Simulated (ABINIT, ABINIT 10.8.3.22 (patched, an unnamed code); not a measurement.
## BeS (F-43m): G0W0 with ABINIT, start to end

Aim: the G0W0 gap of BeS (F-43m) on PBE, step by step.

Calculated with ABINIT 10.8.3.22 (patched build); PBE and many-body steps on it, plane waves.

The database entry behind the starting cell differs from later determinations by our own check (0.1 to 0.3 % short, probably kX units), so it need not match the best structure at ambient conditions.

**1. The starting structure**

Symmetry: F-43m, No. 216, cubic system. The conventional cell has a = 4.850 Å, b = 4.850 Å, c = 4.850 Å, α = 90.00°, β = 90.00°, γ = 90.00°. Nearest to Be lie 4 S at 2.10 Å. S has 4 Be at 2.10 Å nearest. Farther neighbours and most contacts between anions are not listed.

Structure file:

```cif
data_structure
_symmetry_space_group_name_H-M 'F-43m'
_symmetry_Int_Tables_number 216
_cell_length_a 4.8500
_cell_length_b 4.8500
_cell_length_c 4.8500
_cell_angle_alpha 90.000
_cell_angle_beta 90.000
_cell_angle_gamma 90.000
_cell_volume 114.08
loop_
_atom_site_label
_atom_site_type_symbol
_atom_site_symmetry_multiplicity
_atom_site_Wyckoff_symbol
_atom_site_fract_x
_atom_site_fract_y
_atom_site_fract_z
_atom_site_occupancy
Be1 Be 4 a 0.00000 0.00000 0.00000 1
S1 S 4 d 0.25000 0.25000 0.75000 1
```

The cell and positions come from the Crystallography Open Database and are kept as given unless a step says otherwise.

**2. Ground state**

This step: ABINIT 10.8.3.22 (patched build); DFT, PBE, plane waves, norm-conserving pseudopotentials.

The ground-state density comes first.

File run.abi:

```
acell 3*1.0 Angstrom
rprim 
  0.000000000000 2.425000000000 2.425000000000
  2.425000000000 -0.000000000000 2.425000000000
  2.425000000000 2.425000000000 -0.000000000000
ntypat 2
znucl 4 16
natom 2
typat 1 2
xred 
  0.000000000000 0.000000000000 0.000000000000
  0.250000000000 0.250000000000 0.250000000000
pp_dirpath "pseudos"
pseudos "Be.upf, S.upf"
ecut 38
ngkpt 8 8 8
nshiftk 1
shiftk 0 0 0
kptopt 1
chksymbreak 0
nband 10
occopt 1
tolvrs 1e-10
nstep 60
prtwf 0
optforces 0
optstress 0
indata_prefix "in"
outdata_prefix "out"
tmpdata_prefix "tmp"
```

Command:

```sh
$ abinit run.abi > log
```

Numbers of over 12 decimals in the logs are rounded to 6 here.

What it wrote:

```text
.Version 10.8.3.22 of ABINIT. v10.8.2 released Aug 2026.

 Symmetries : space group F-4 3 m (#216); Bravais cF (face-center cubic)
================================================================================
 Values of the parameters that define the memory need of the present run
     intxc =       0    ionmov =       0      iscf =       7    lmnmax =       6
     lnmax =       6     mgfft =      36  mpssoang =       3    mqgrid =    3001
     natom =       2  nloc_mem =       1    nspden =       1   nspinor =       1
    nsppol =       1      nsym =      24    n1xccc =    2501    ntypat =       2
    occopt =       1   xclevel =       2
-    mband =          10        mffmem =           1         mkmem =          29
       mpw =        2180          nfft =       46656          nkpt =          29
================================================================================
  Rough estimation (10% accuracy) of disk space for files :
================================================================================

--------------------------------------------------------------------------------
------------- Echo of variables that govern the present computation ------------
--------------------------------------------------------------------------------
 -outvars: echo values of preprocessed input variables --------
            acell      1.8897261259E+00  1.8897261259E+00  1.8897261259E+00 Bohr

      chksymbreak           0
             ecut      3.80000000E+01 Hartree
-          fftalg         112

              ixc     -101130
              kpt      0.00000000E+00  0.00000000E+00  0.00000000E+00
                       1.25000000E-01  0.00000000E+00  0.00000000E+00
                       2.50000000E-01  0.00000000E+00  0.00000000E+00
                       3.75000000E-01  0.00000000E+00  0.00000000E+00
                       5.00000000E-01  0.00000000E+00  0.00000000E+00
                       1.25000000E-01  1.25000000E-01  0.00000000E+00
                       2.50000000E-01  1.25000000E-01  0.00000000E+00
                       3.75000000E-01  1.25000000E-01  0.00000000E+00
                       5.00000000E-01  1.25000000E-01  0.00000000E+00
   [... 18 further rows ...]
                      -3.75000000E-01  5.00000000E-01  1.25000000E-01
                      -2.50000000E-01  5.00000000E-01  2.50000000E-01
         kptrlatt        8    0    0      0    8    0      0    0    8
          kptrlen      5.18460405E+01
P           mkmem          29
            natom           2
            nband          10
            ngfft          36      36      36
             nkpt          29
            nstep          60
             nsym          24
           ntypat           2
              occ      2.000000  2.000000  2.000000  2.000000  2.000000  0.000000
                       0.000000  0.000000  0.000000  0.000000
        optforces           0
        optstress           0
            prtwf           0
            rprim      0.0000000000E+00  2.4250000000E+00  2.4250000000E+00
[...]
spgroup         216

           tolvrs      1.00000000E-10

             xred      0.0000000000E+00  0.0000000000E+00  0.0000000000E+00
[...]
znucl        4.00000   16.00000

================================================================================

 chkinp: Checking input parameters for consistency.

================================================================================
== DATASET  1 ==================================================================
-   mpi_nproc: 1, omp_nthreads: -1 (-1 if OMP is not activated)

--- !DatasetInfo
iteration_state: {dtset: 1, }
dimensions: {natom: 2, nkpt: 29, mband: 10, nsppol: 1, nspinor: 1, nspden: 1, mpw: 2180, }
cutoff_energies: {ecut:  38.0, pawecutdg:  -1.0, }
electrons: {nelect:   1.00000000E+01, charge:   0.00000000E+00, occopt:   1.00000000E+00, tsmear:   1.00000000E-02, }

 Real(R)+Recip(G) space primitive vectors, cartesian coordinates (Bohr,Bohr^-1):
 R(1)=  0.0000000  4.5825859  4.5825859  G(1)= -0.1091087  0.1091087  0.1091087
 R(2)=  4.5825859  0.0000000  4.5825859  G(2)=  0.1091087 -0.1091087  0.1091087
 R(3)=  4.5825859  4.5825859  0.0000000  G(3)=  0.1091087  0.1091087 -0.1091087
 Unit cell volume ucvol=  1.9246946E+02 bohr^3
 Angles (23,13,12)=  6.00000000E+01  6.00000000E+01  6.00000000E+01 degrees

 getcut: wavevector=  0.0000  0.0000  0.0000  ngfft=  36  36  36
         ecut(hartree)=     38.000   => boxcut(ratio)=   2.00180

--- Pseudopotential description ------------------------------------------------
- Be Generated using ONCVPSP code by D. R. Hamann
-  4.00000   4.00000  171031                  znucl, zion, pspdat
12 -101130 1 -1 1358                          pspcod,pspxc,lmax,lloc,mmax
     nproj     2     2     0
  pspatm : epsatm=    3.09777737
         --- l  ekb(1:nproj) -->
[...]
pspatm: atomic psp has been read  and splines computed

- S Generated using ONCVPSP code by D. R. Hamann
- 16.00000   6.00000  171031                  znucl, zion, pspdat
12 -101130 2 -1 1146                          pspcod,pspxc,lmax,lloc,mmax
     nproj     2     2     2
  pspatm : epsatm=    9.01821529
         --- l  ekb(1:nproj) -->
[...]
2   -3.547662   -0.986524
 pspatm: atomic psp has been read  and splines computed

   1.21159927E+02                                ecore*ucvol(ha*bohr**3)
--------------------------------------------------------------------------------

_setup2: Arith. and geom. avg. npw (full set) are    2154.486    2154.466

================================================================================

--- !BeginCycle
iteration_state: {dtset: 1, }
solver: {iscf: 7, nstep: 60, nline: 4, wfoptalg: 0, }
tolerances: {tolvrs: 1.00E-10, }

     iter   Etot(hartree)      deltaE(h)  residm     vres2
 ETOT  1  -25.055133766644    -2.506E+01 4.948E-02 1.829E+01
 ETOT  2  -25.069651560388    -1.452E-02 2.589E-03 1.810E+00
 ETOT  3  -25.069909014586    -2.575E-04 5.272E-04 7.820E-02
 ETOT  4  -25.069917782219    -8.768E-06 2.410E-04 1.248E-03
 ETOT  5  -25.069917860778    -7.856E-08 1.100E-04 4.469E-05
 ETOT  6  -25.069917862703    -1.925E-09 7.436E-05 8.136E-07
 ETOT  7  -25.069917862734    -3.036E-11 9.569E-05 5.788E-09
 ETOT  8  -25.069917862733     4.334E-13 6.185E-05 1.885E-10
 ETOT  9  -25.069917862735    -1.538E-12 7.665E-05 7.981E-12

 At SCF step    9       vres2   =  7.98E-12 < tolvrs=  1.00E-10 =>converged.

--- !ResultsGS
iteration_state: {dtset: 1, }
comment   : Summary of ground state results
lattice_vectors:
- [  0.0000000,   4.5825859,   4.5825859, ]
- [  4.5825859,  -0.0000000,   4.5825859, ]
- [  4.5825859,   4.5825859,  -0.0000000, ]
lattice_lengths: [   6.48076,    6.48076,    6.48076, ]
lattice_angles: [ 60.000,  60.000,  60.000, ] # degrees, (23, 13, 12)
lattice_volume:   1.9246946E+02
convergence: {deltae: -1.538E-12, res2:  7.981E-12, residm:  7.665E-05, diffor:  0.000E+00, }
etotal    :  -2.50699179E+01
entropy   :   0.00000000E+00
fermie    :   1.40452550E-01
cartesian_stress_tensor: null
pressure_GPa: null
xred      :
- [  0.0000E+00,   0.0000E+00,   0.0000E+00, Be]
- [  2.5000E-01,   2.5000E-01,   2.5000E-01,  S]
cartesian_forces: null
force_length_stats: {min: null, max: null, mean: null, }

 Integrated electronic density in atomic spheres:
 ------------------------------------------------
 Atom  Sphere_radius  Integrated_density
    1        2.00000          3.18984406
    2        2.00000          4.04088644
================================================================================

 ----iterations are completed or convergence reached----

 Mean square residual over all n,k,spin=   36.626E-08; max=  76.654E-06
 reduced coordinates (array xred) for    2 atoms
       0.000000000000      0.000000000000      0.000000000000
       0.250000000000      0.250000000000      0.250000000000
 rms dE/dt=  0.0000E+00; max dE/dt=  0.0000E+00; dE/dt below (all hartree)
    1       0.000000000000      0.000000000000      0.000000000000
    2       0.000000000000      0.000000000000      0.000000000000

 cartesian coordinates (angstrom) at end:
    1      0.000000     0.000000     0.000000
    2      1.212500     1.212500     1.212500
 length scales=  1.889726125908  1.889726125908  1.889726125908 bohr
              =  1.000000000000  1.000000000000  1.000000000000 angstroms
 prteigrs : about to open file out_EIG
 Fermi (or HOMO) energy (hartree) =   0.14045   Average Vxc (hartree)=  -0.36590
 Eigenvalues (hartree) for nkpt=  29  k points:
 kpt#   1, nband= 10, wtk=  0.00195, kpt=  0.0000  0.0000  0.0000 (reduced coord)
  -3.49631   -0.36259    0.14045    0.14045    0.14045    0.34860    0.34860    0.34860
   0.35691    0.60540
 prteigrs : prtvol=0 or 1, do not print more k-points.

--- !EnergyTerms
iteration_state     : {dtset: 1, }
comment             : Components of total free energy in Hartree
kinetic             :  1.25773700079126E+01
hartree             :  3.78764935373910E+00
xc                  : -5.64138539611635E+00
Ewald energy        : -1.51064138871186E+01
psp_core            :  6.29502088146515E-01
local_psp           : -1.39704399532398E+01
non_local_psp       : -7.34620007605828E+00
total_energy        : -2.50699178627349E+01
total_energy_eV     : -6.82187218117899E+02
band_energy         : -7.38339146156938E+00

== END DATASET(S) ==============================================================
================================================================================

 -outvars: echo values of variables after computation  --------
           etotal     -2.5069917863E+01
            nband          10
             nkpt          29
          spgroup         216
 [... the other variables as echoed above ...]

 Calculation completed.
```

It took 25 s on 1 MPI rank of Arm Neoverse N1, shared host; peak memory 0.07 GiB.

Numbers from this step:

* total energy: -682.1872 eV
* gap: 3.114 eV
* k of the valence top: 0, 0, 0
* k of the conduction bottom: 0.5, 0.5, 0
* least direct gap: 5.664 eV

The gap is indirect, with the least direct gap 2.55 eV higher.

(Part 1 of 3 ends here.)

[Paths, hosts, dates, memory and timing lines, banners, echoed tables and standing remarks are left out of the program output.]

[Logs are printed without paths, hosts, clocks, repeated set-up lines and the standing remarks that a program may print on its own settings, such as how far it seeks lower states.]

[Runs of the session that timed out or met a known fault of the program may be left out.]

[Hosts, paths, dates, database ids (printed as entryN), source tags and the programs' standing remarks are cut or masked in the printed files.]

[G0W0 gaps are taken among the corrected bands and points alone; a level outside them can change the order at an edge.]

[Where the unnamed code stands beside ABINIT at settings called matched, ABINIT's density can come from a denser mesh and the files from another edition; pairs whose starting gaps differed by over 0.03 eV were left out, so agreement reads better than it is.]
